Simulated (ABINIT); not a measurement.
# Quasiparticle gap of GaS (P6_3/mmc) in ABINIT, part 2 of 2

Aim: the G0W0 gap of GaS (P6_3/mmc) on PBE with spin-orbit coupling, step by step.

ABINIT 10.8.3; PBE and many-body steps on it, plane waves. Known limits of the many-body steps: not at the basis limit; screening head approximate; coarse k mesh.

So far. Step 2 (Ground state): The gap is indirect, with the least direct gap 0.06 eV higher.

### 3. Empty states on the mesh, 3×3×1 mesh, 294 bands

Level of this step: DFT, PBE with spin-orbit coupling, plane waves, norm-conserving pseudopotentials (ABINIT).

The sums over transitions need many empty states on a uniform mesh; this step solves for them.

File run.abi:

```
acell 3*1.0 Angstrom
rprim 
  3.585000000019 -0.000000000004 0.000000000000
  -1.792500000006 3.104701072586 0.000000000000
  0.000000000000 0.000000000000 15.500000000000
ntypat 2
znucl 31 16
natom 8
typat 1 1 1 1 2 2 2 2
xred 
  0.333333333333 0.666666666667 0.170000000000
  0.666666666667 0.333333333333 0.670000000000
  0.333333333333 0.666666666667 0.330000000000
  0.666666666667 0.333333333333 0.830000000000
  0.333333333333 0.666666666667 0.600000000000
  0.666666666667 0.333333333333 0.100000000000
  0.333333333333 0.666666666667 0.900000000000
  0.666666666667 0.333333333333 0.400000000000
pp_dirpath "pseudos"
pseudos "Ga.upf, S.upf"
ecut 45
nspinor 2
ngkpt 3 3 1
nshiftk 1
shiftk 0 0 0
kptopt 1
chksymbreak 0
iscf -2
irdden 1
istwfk *1
nband 294
nbdbuf 26
tolwfr 1e-09
nstep 60
prtvol 0
indata_prefix "in"
outdata_prefix "out"
tmpdata_prefix "tmp"
```

On the command line:

```bash
$ OMP_NUM_THREADS=2 mpirun -n 3 abinit run.abi > log
```

Numbers of over 12 decimals in the logs are rounded to 6 here.

The log of the run:

```text
.Version 10.8.3 of ABINIT. v10.8.2 released Aug 2026.

 Symmetries : space group P6_3/m m c (#194); Bravais hP (primitive hexag.)
[... echo of the input left out ...]
== DATASET  1 ==================================================================
-   mpi_nproc: 3, omp_nthreads: 2 (-1 if OMP is not activated)

--- !DatasetInfo
iteration_state: {dtset: 1, }
dimensions: {natom: 8, nkpt: 3, mband: 294, nsppol: 1, nspinor: 2, nspden: 1, mpw: 16842, }
cutoff_energies: {ecut:  45.0, pawecutdg:  -1.0, }
electrons: {nelect:   1.08000000E+02, charge:   0.00000000E+00, occopt:   1.00000000E+00, tsmear:   1.00000000E-02, }

 Real(R)+Recip(G) space primitive vectors, cartesian coordinates (Bohr,Bohr^-1):
 R(1)=  6.7746682  0.0000000  0.0000000  G(1)=  0.1476087  0.0852219  0.0000000
 R(2)= -3.3873341  5.8670347  0.0000000  G(2)=  0.0000000  0.1704439  0.0000000
 R(3)=  0.0000000  0.0000000 29.2907550  G(3)=  0.0000000  0.0000000  0.0341405
 Unit cell volume ucvol=  1.1642259E+03 bohr^3
 Angles (23,13,12)=  9.00000000E+01  9.00000000E+01  1.20000000E+02 degrees

 getcut: wavevector=  0.0000  0.0000  0.0000  ngfft=  45  45 180
         ecut(hartree)=     45.000   => boxcut(ratio)=   2.03503

--- Pseudopotential description ------------------------------------------------
- Ga Generated using ONCVPSP code by D. R. Hamann
- 31.00000  21.00000  180506                  znucl, zion, pspdat
12 -101130 2 -1 1926                          pspcod,pspxc,lmax,lloc,mmax
     nproj     2     3     2     0
     spin-orbit psp
        nprojso     4     3     0
  pspatm : epsatm=   21.86199699
         --- l  ekb(1:nproj) -->
             0   -1.217787    4.966043
             1   -5.676217   -1.349810   -0.000026
             2  -10.594497   -3.838259
  spin-orbit 1    0.211857    0.072172   -0.001103   -0.000023
  spin-orbit 2    0.017944    0.011148   -0.000068
 pspatm: atomic psp has been read  and splines computed

- S Generated using ONCVPSP code by D. R. Hamann
- 16.00000   6.00000  180416                  znucl, zion, pspdat
12 -101130 2 -1 1146                          pspcod,pspxc,lmax,lloc,mmax
     nproj     2     3     2     0
     spin-orbit psp
        nprojso     3     3     0
  pspatm : epsatm=    9.02154350
         --- l  ekb(1:nproj) -->
             0    0.574336    6.763597
             1    3.228904    0.888476    0.000329
[...]
spin-orbit 1    0.096764   -0.027776    0.009511
  spin-orbit 2    0.001615    0.000361   -0.000189
 pspatm: atomic psp has been read  and splines computed

--------------------------------------------------------------------------------

================================================================================
 prteigrs : about to open file out_EIG
 Non-SCF case, kpt    1 (  0.00000  0.00000  0.00000), residuals and eigenvalues=
  4.29E-10  5.16E-10  4.24E-10  5.17E-10  4.53E-10  6.14E-10  4.53E-10  5.62E-10
  1.41E-10  1.82E-10  1.35E-10  2.19E-10  2.06E-10  2.34E-10  1.70E-10  2.17E-10
  1.26E-10  2.03E-10  1.16E-10  1.87E-10  1.37E-10  1.78E-10  1.16E-10  1.65E-10
[...]
7.33E-06  2.47E-05  1.44E-04  3.01E-04  3.49E-05  8.59E-05
 -5.1178E+00 -5.1178E+00 -5.1178E+00 -5.1178E+00 -5.1178E+00 -5.1178E+00
 -5.1178E+00 -5.1178E+00 -3.3950E+00 -3.3950E+00 -3.3949E+00 -3.3949E+00
[...]
1.3671E+00  1.3678E+00  1.3686E+00  1.3703E+00  1.3789E+00  1.3800E+00
 prteigrs : prtvol=0 or 1, do not print more k-points.

--- !ResultsGS
iteration_state: {dtset: 1, }
comment   : Summary of ground state results
lattice_vectors:
- [  6.7746682,  -0.0000000,   0.0000000, ]
- [ -3.3873341,   5.8670347,   0.0000000, ]
- [  0.0000000,   0.0000000,  29.2907550, ]
lattice_lengths: [   6.77467,    6.77467,   29.29075, ]
lattice_angles: [ 90.000,  90.000, 120.000, ] # degrees, (23, 13, 12)
lattice_volume:   1.1642259E+03
convergence: {deltae:  0.000E+00, res2:  0.000E+00, residm:  9.998E-10, diffor:  0.000E+00, }
etotal    :  -1.03743506E+03
entropy   :   0.00000000E+00
fermie    :   1.66626967E-01
cartesian_stress_tensor: null
pressure_GPa: null
xred      :
- [  3.3333E-01,   6.6667E-01,   1.7000E-01, Ga]
- [  6.6667E-01,   3.3333E-01,   6.7000E-01, Ga]
- [  3.3333E-01,   6.6667E-01,   3.3000E-01, Ga]
- [  6.6667E-01,   3.3333E-01,   8.3000E-01, Ga]
- [  3.3333E-01,   6.6667E-01,   6.0000E-01,  S]
- [  6.6667E-01,   3.3333E-01,   1.0000E-01,  S]
- [  3.3333E-01,   6.6667E-01,   9.0000E-01,  S]
- [  6.6667E-01,   3.3333E-01,   4.0000E-01,  S]
cartesian_forces: null
force_length_stats: {min: null, max: null, mean: null, }

 Integrated electronic density in atomic spheres:
 ------------------------------------------------
 Atom  Sphere_radius  Integrated_density
[...]
================================================================================

 ----iterations are completed or convergence reached----

 Mean square residual over all n,k,spin=   45.329E-11; max=  99.977E-11
 reduced coordinates (array xred) for    8 atoms
[...]
0.333333333333      0.666666666667      0.900000000000
       0.666666666667      0.333333333333      0.400000000000

 cartesian coordinates (angstrom) at end:
    1      2.33e-12     2.069801     2.635000
[...]
7      2.33e-12     2.069801    13.950000
    8      1.792500     1.034900     6.200000
 length scales=  1.889726125908  1.889726125908  1.889726125908 bohr
              =  1.000000000000  1.000000000000  1.000000000000 angstroms
 prteigrs : about to open file out_EIG
 Eigenvalues (hartree) for nkpt=   3  k points:
 kpt#   1, nband=294, wtk=  0.11111, kpt=  0.0000  0.0000  0.0000 (reduced coord)
[...]
1.29025    1.29025    1.29223    1.29223    1.30150    1.30150    1.31996    1.31996
   1.34493    1.34495    1.34651    1.34653    1.35744    1.35768    1.35979    1.36021
   1.36709    1.36783    1.36863    1.37025    1.37895    1.37998
 prteigrs : prtvol=0 or 1, do not print more k-points.

== END DATASET(S) ==============================================================
================================================================================

 -outvars: echo values of variables after computation  --------
            nband         294
             nkpt           3
          spgroup         194
 [... the other variables as echoed above ...]

 Calculation completed.
```

It took 17 min on 3 MPI ranks of Intel Xeon 6975P-C (Granite Rapids), shared host; peak memory 0.95 GiB.

Numbers from this step:

```
gap                                                           : 1.642 eV
k of the valence top                                          : 0, 0, 0
k of the conduction bottom                                    : 0, 0, 0
least direct gap                                              : 1.642 eV
k points computed                                             : 3
lowest point of the top converged band, above the valence top : 28.62 eV
```

On this mesh the gap is 1.642 eV. The earlier step found 1.579 eV, so this mesh misses an edge.

### 4. Screening, 3×3×1 mesh, 268 bands, screening to 95.2 eV

The RPA dielectric matrix is built and inverted for each q.

This step: RPA screening on PBE with spin-orbit coupling, plane waves, norm-conserving pseudopotentials.

run.abi: that of step 3 with these lines changed.

```diff
@@ -27,10 +27,11 @@
 chksymbreak 0
-iscf -2
-irdden 1
 istwfk *1
-nband 294
-nbdbuf 26
-tolwfr 1e-09
-nstep 60
-prtvol 0
+occopt 1
+irdwfk 1
+optdriver 3
+nband 268
+ecuteps 3.5
+inclvkb 0
+awtr 1
+symchi 1
 indata_prefix "in"
@@ -38 +39,2 @@
 tmpdata_prefix "tmp"
+gwmem 10
```

On the command line:

```bash
$ OMP_NUM_THREADS=1 mpirun -n 8 abinit run.abi > log
```

The log of the run:

```text
.Version 10.8.3 of ABINIT. v10.8.2 released Aug 2026.

 Symmetries : space group P6_3/m m c (#194); Bravais hP (primitive hexag.)
[... echo of the input left out ...]
== DATASET  1 ==================================================================
-   mpi_nproc: 8, omp_nthreads: 1 (-1 if OMP is not activated)

--- !DatasetInfo
iteration_state: {dtset: 1, }
dimensions: {natom: 8, nkpt: 3, mband: 268, nsppol: 1, nspinor: 2, nspden: 1, mpw: 16842, }
cutoff_energies: {ecut:  45.0, pawecutdg:  -1.0, }
electrons: {nelect:   1.08000000E+02, charge:   0.00000000E+00, occopt:   1.00000000E+00, tsmear:   1.00000000E-02, }

 SCREENING: Calculation of the susceptibility and dielectric matrices

 Based on a program developped by R.W. Godby, V. Olevano, G. Onida, and L. Reining.
 Incorporated in ABINIT by V. Olevano, G.-M. Rignanese, and M. Torrent.
.Using double precision arithmetic ; gwpc =  8

[... cell and pseudopotentials left out ...]
--------------------------------------------------------------------------------

 ==== K-mesh for the wavefunctions ====
 Number of points in the irreducible wedge :     3
[... list of points left out ...]
 Together with 24 symmetry operations and time-reversal symmetry
 yields     9 points in the full Brillouin Zone.

 ==== Q-mesh for the screening function ====
 Number of points in the irreducible wedge :     3
[... list of points left out ...]
 Together with 24 symmetry operations and time-reversal symmetry
 yields     9 points in the full Brillouin Zone.

 setmesh: FFT mesh size selected  =    24x   24x  120
          total number of points  =        69120

 vcoul_init : cutoff-mode = AUXILIARY_FUNCTION
 q-points for optical limit:   1
     1)      0.000010    0.000020    0.000030

- screening: taking advantage of time-reversal symmetry
- Maximum band index for partially occupied states nbvw = 108
- Remaining bands to be divided among processors   nbcw = 160
- Number of bands treated by each node ~20

 Number of electrons calculated from density =  108.0000; Expected =  108.0000
 average of density, n =  0.092766
 r_s =    1.3704
 omega_plasma =   29.3798 [eV]

 calculating chi0 at frequencies [eV] :
  1    0.000000E+00    0.000000E+00
  2    0.000000E+00    2.937980E+01

--------------------------------------------------------------------------------
  q-point number  1        q = ( 0.000000, 0.000000, 0.000000) [r.l.u.]
--------------------------------------------------------------------------------
[... chi0 elements left out ...]
 For q-point:  0.000010 0.000020 0.000030
  dielectric constant =  11.4233
  dielectric constant without local fields =  13.2069

  Average fulfillment of the sum rule on Im[epsilon] for q-point    1 :     30.30  [%]
[... wings left out ...]
  q-point number  2        q = ( 0.333333, 0.000000, 0.000000) [r.l.u.]
--------------------------------------------------------------------------------
[... chi0 elements left out ...]
  Average fulfillment of the sum rule on Im[epsilon] for q-point    2 :     27.85  [%]

 [... 1 further q-points ...]
```

Elapsed: 4.1 min, on 8 MPI ranks; peak memory 2.6 GiB.

Numbers from this step:

```yaml
eps_infinity_with_local_fields_on_this_mesh_along_the_program_s_q_direction: 11.42
the_same_without_local_fields: 13.21
plasma_frequency: 29.38 eV
plane_waves_in_the_screening_matrix: 355
```

Local fields lower ε∞ by 14 %. On a Γ-centred mesh this coarse the value itself is usually too large, while a short band sum pulls it down.

### 5. Self-energy, 3×3×1 mesh, 268 bands, screening to 95.2 eV

The self-energy is evaluated for the states that the input lists, and the levels follow from it, in one-shot runs by the linearised quasiparticle equation.

This step: G0W0 on PBE with spin-orbit coupling, plane waves, norm-conserving pseudopotentials.

run.abi: that of step 4 with these lines changed.

```diff
@@ -30,8 +30,15 @@
 irdwfk 1
-optdriver 3
+optdriver 4
 nband 268
+gwcalctyp 0
+ecutsigx 45
+symsigma 0
+nkptgw 1
+kptgw 
+  0.0000000000 0.0000000000 0.0000000000
+bdgw 
+  105 112
 ecuteps 3.5
-inclvkb 0
-awtr 1
-symchi 1
+irdscr 1
+ppmodel 1
 indata_prefix "in"
```

The log of the run:

```text
.Version 10.8.3 of ABINIT. v10.8.2 released Aug 2026.

 Symmetries : space group P6_3/m m c (#194); Bravais hP (primitive hexag.)
[... echo of the input left out ...]
== DATASET  1 ==================================================================
-   mpi_nproc: 8, omp_nthreads: 1 (-1 if OMP is not activated)

--- !DatasetInfo
iteration_state: {dtset: 1, }
dimensions: {natom: 8, nkpt: 3, mband: 268, nsppol: 1, nspinor: 2, nspden: 1, mpw: 16842, }
cutoff_energies: {ecut:  45.0, pawecutdg:  -1.0, }
electrons: {nelect:   1.08000000E+02, charge:   0.00000000E+00, occopt:   1.00000000E+00, tsmear:   1.00000000E-02, }

 SIGMA: Calculation of the GW corrections

 Based on a program developped by R.W. Godby, V. Olevano, G. Onida, and L. Reining.
 Incorporated in ABINIT by V. Olevano, G.-M. Rignanese, and M. Torrent.
.Using double precision arithmetic ; gwpc =  8

[... cell and pseudopotentials left out ...]
--------------------------------------------------------------------------------

 ==== K-mesh for the wavefunctions ====
 Number of points in the irreducible wedge :     3
[... list of points left out ...]
 Together with 24 symmetry operations and time-reversal symmetry
 yields     9 points in the full Brillouin Zone.

 ==== Q-mesh for screening function ====
 Number of points in the irreducible wedge :     3
[... list of points left out ...]
 Together with 24 symmetry operations and time-reversal symmetry
 yields     9 points in the full Brillouin Zone.

 vcoul_init : cutoff-mode = AUXILIARY_FUNCTION
 q-points for optical limit:   1
     1)      0.000010    0.000020    0.000030
 setmesh: FFT mesh size selected  =    36x   36x  180
          total number of points  =       233280

 Number of electrons calculated from density =  108.0000; Expected =  108.0000
 average of density, n =  0.092766
 r_s =    1.3704
 omega_plasma =   29.3798 [eV]

 === KS Band Gaps ===
  >>>> For spin  1
   Minimum direct gap =   1.6424 [eV], located at k-point      :   0.0000  0.0000  0.0000
   Fundamental gap    =   1.6424 [eV], Top of valence bands at :   0.0000  0.0000  0.0000
                                       Bottom of conduction at :   0.0000  0.0000  0.0000
 SIGMA fundamental parameters:
 PLASMON POLE MODEL  1
 number of plane-waves for SigmaX                16751
 number of plane-waves for SigmaC and W            355
 number of plane-waves for wavefunctions         16751
 number of bands                                   268
 number of independent spin polarizations            1
 number of spinorial components                      2
 number of k-points in IBZ                           3
 number of q-points in IBZ                           3
 number of symmetry operations                      24
 number of k-points in BZ                            9
 number of q-points in BZ                            9
 number of frequencies for dSigma/dE                 9
 frequency step for dSigma/dE [eV]                0.25
 number of omega for Sigma on real axis              0
 max omega for Sigma on real axis  [eV]           0.00
 zcut for avoiding poles [eV]                     0.10

 EPSILON^-1 parameters (SCR file):
 dimension of the eps^-1 matrix on file            355
 dimension of the eps^-1 matrix used               355
 number of plane-waves for wavefunctions         16751
 number of bands                                   268
 number of q-points in IBZ                           3
 number of frequencies                               2
 number of real frequencies                          1
 number of imag frequencies                          1

 matrix elements of self-energy operator (all in [eV])

 Perturbative Calculation

--- !SelfEnergy_ee
iteration_state: {dtset: 1, }
kpoint     : [   0.000,    0.000,    0.000, ]
spin       : 1
KS_gap     :    1.642
QP_gap     :    2.746
Delta_QP_KS:    1.103
data: !SigmaeeData |
     Band     E0 <VxcDFT>   SigX SigC(E0)      Z dSigC/dE  Sig(E)    E-E0       E
      105   3.143 -14.301 -17.593   2.946   0.782  -0.279 -14.572  -0.271   2.872
      106   3.143 -14.301 -17.593   2.946   0.782  -0.279 -14.572  -0.271   2.872
      107   4.534 -13.446 -15.735   2.065   0.790  -0.266 -13.623  -0.177   4.357
      108   4.534 -13.446 -15.735   2.065   0.790  -0.266 -13.623  -0.177   4.357
      109   6.177 -12.607  -8.032  -3.424   0.805  -0.242 -11.681   0.927   7.103
      110   6.177 -12.607  -8.032  -3.424   0.805  -0.242 -11.681   0.927   7.103
      111   6.877 -12.991  -8.245  -3.479   0.800  -0.251 -11.977   1.014   7.891
      112   6.877 -12.991  -8.245  -3.479   0.800  -0.251 -11.977   1.014   7.891

== END DATASET(S) ==============================================================
================================================================================

 -outvars: echo values of variables after computation  --------
           etotal      0.0000000000E+00
            nband         268
             nkpt           3
          spgroup         194
 [... the other variables as echoed above ...]

 Calculation completed.
```

Elapsed: 70 s, on 8 MPI ranks; peak memory 2.6 GiB.

This step gave:

```yaml
g0w0_gap_on_the_points_computed: 2.746 eV
starting_gap_on_the_mesh: 1.642 eV
k_of_the_valence_top: 0, 0, 0
k_of_the_conduction_bottom: 0, 0, 0
z_at_the_valence_top: 0.79
z_at_the_conduction_bottom: 0.805
least_direct_g0w0_gap_on_the_computed_points: 2.746 eV
```

The gap on the mesh goes from 1.64 eV to 2.75 eV, a correction of +1.10 eV. The start differs from the 1.58 eV found before because the two sample other k points.

Limits: finite bands, cutoff and mesh; screening head approximate; coarse k mesh. v1 is the top filled band, c1 the lowest empty one. Levels before and after the correction, in eV, zero at the valence-band top of each column:

```csv
,conduction bottom,valence top
Kohn-Sham,1.64,0.00
G0W0,2.75,0.00
```

```csv
,level,energy (eV)
Kohn-Sham,Γ v4-v3,-1.392
Kohn-Sham,Γ v2-v1,0.000
Kohn-Sham,Γ c1-c2,1.642
Kohn-Sham,Γ c3-c4,2.343
G0W0,Γ v4-v3,-1.485
G0W0,Γ v2-v1,0.000
G0W0,Γ c1-c2,2.746
G0W0,Γ c3-c4,3.534
```

### 6. Where the time went

Times are wall times on the hardware named with each run, good to a factor of about two.

```csv
step,time,share,memory (GiB)
ground state,16 min,42 %,1.7
empty states on the mesh,17 min,44 %,0.95
screening,4.1 min,11 %,2.6
self-energy,70 s,3 %,2.6
```

### 7. Results

```
PBE gap                              : 1.58 eV, indirect
G0W0 gap on the mesh                 : 2.75 eV
G0W0 gap over the zone (rigid shift) : 2.68 eV
GW settings                          : 3×3×1 mesh, 268 bands, screening to 95.2 eV, Godby-Needs plasmon pole
known limits                         : not at the basis limit; screening head approximate; coarse k mesh
```

**Reading.** G0W0 moves the gap on the mesh from 1.64 eV to 2.75 eV (+1.10 eV), with Z of 0.79 and 0.81 at the edges. The mesh misses the band edges by 0.06 eV in all; a rigid shift gives 2.68 eV for the zone. Local fields lower the RPA ε∞ on this mesh from 13.21 to 11.42; a Γ-centred mesh this coarse tends to raise both, most where the direct gap is narrow, while a short band sum lowers them. Only 1 of the mesh's irreducible points was corrected, so a valley elsewhere could overtake. Against experiment, by G0W0@PBE: the direct gap of 2.75 eV lies −0.30 eV from the measured 3.05 eV (direct, 77 K, quoted 2022); the gap of 2.68 eV lies +0.16 eV from the measured 2.52 eV (optical, 2022); the gap of 2.68 eV lies +0.10 eV from the measured 2.58 eV (indirect, 300 K, 2024). An exciton line or allowed optical edge lies below the quasiparticle gap by the binding energy; a forbidden edge can push the onset above it. The calculation has static nuclei and no excitons; a measured gap holds zero-point and thermal motion, which mostly lowers it. Bands and cutoff are finite, so the gap is not at the basis limit. The miss can reach some tenths of an eV and take either sign; the mesh is an error of its own. In the G0W0 run levels were corrected at 1 k point alone, so a gap called «on the mesh» is the least over those, and an edge elsewhere would be missed. A denser mesh or path gives a starting gap of 1.58 eV: the GW mesh misses a band edge, so its gaps are not the fundamental one. The 3×3×1 mesh is coarse for this cell, which bears on the long-range parts of exchange and screening. The long-wavelength limit of the screening leaves out the non-local commutator, which shifts ε∞.

[Paths, hosts, dates, memory and timing lines, banners, echoed tables and standing remarks are left out of the program output.]

[Logs are printed without paths, hosts, clocks, repeated set-up lines and the standing remarks that a program may print on its own settings, such as how far it seeks lower states.]

[Runs of the session that timed out or met a known fault of the program may be left out.]

[Hosts, paths, dates, database ids (printed as entryN), source tags and the programs' standing remarks are cut or masked in the printed files.]

[G0W0 gaps are taken among the corrected bands and points alone; a level outside them can change the order at an edge.]

[Where the unnamed code stands beside ABINIT at settings called matched, ABINIT's density can come from a denser mesh and the files from another edition; pairs whose starting gaps differed by over 0.03 eV were left out, so agreement reads better than it is.]
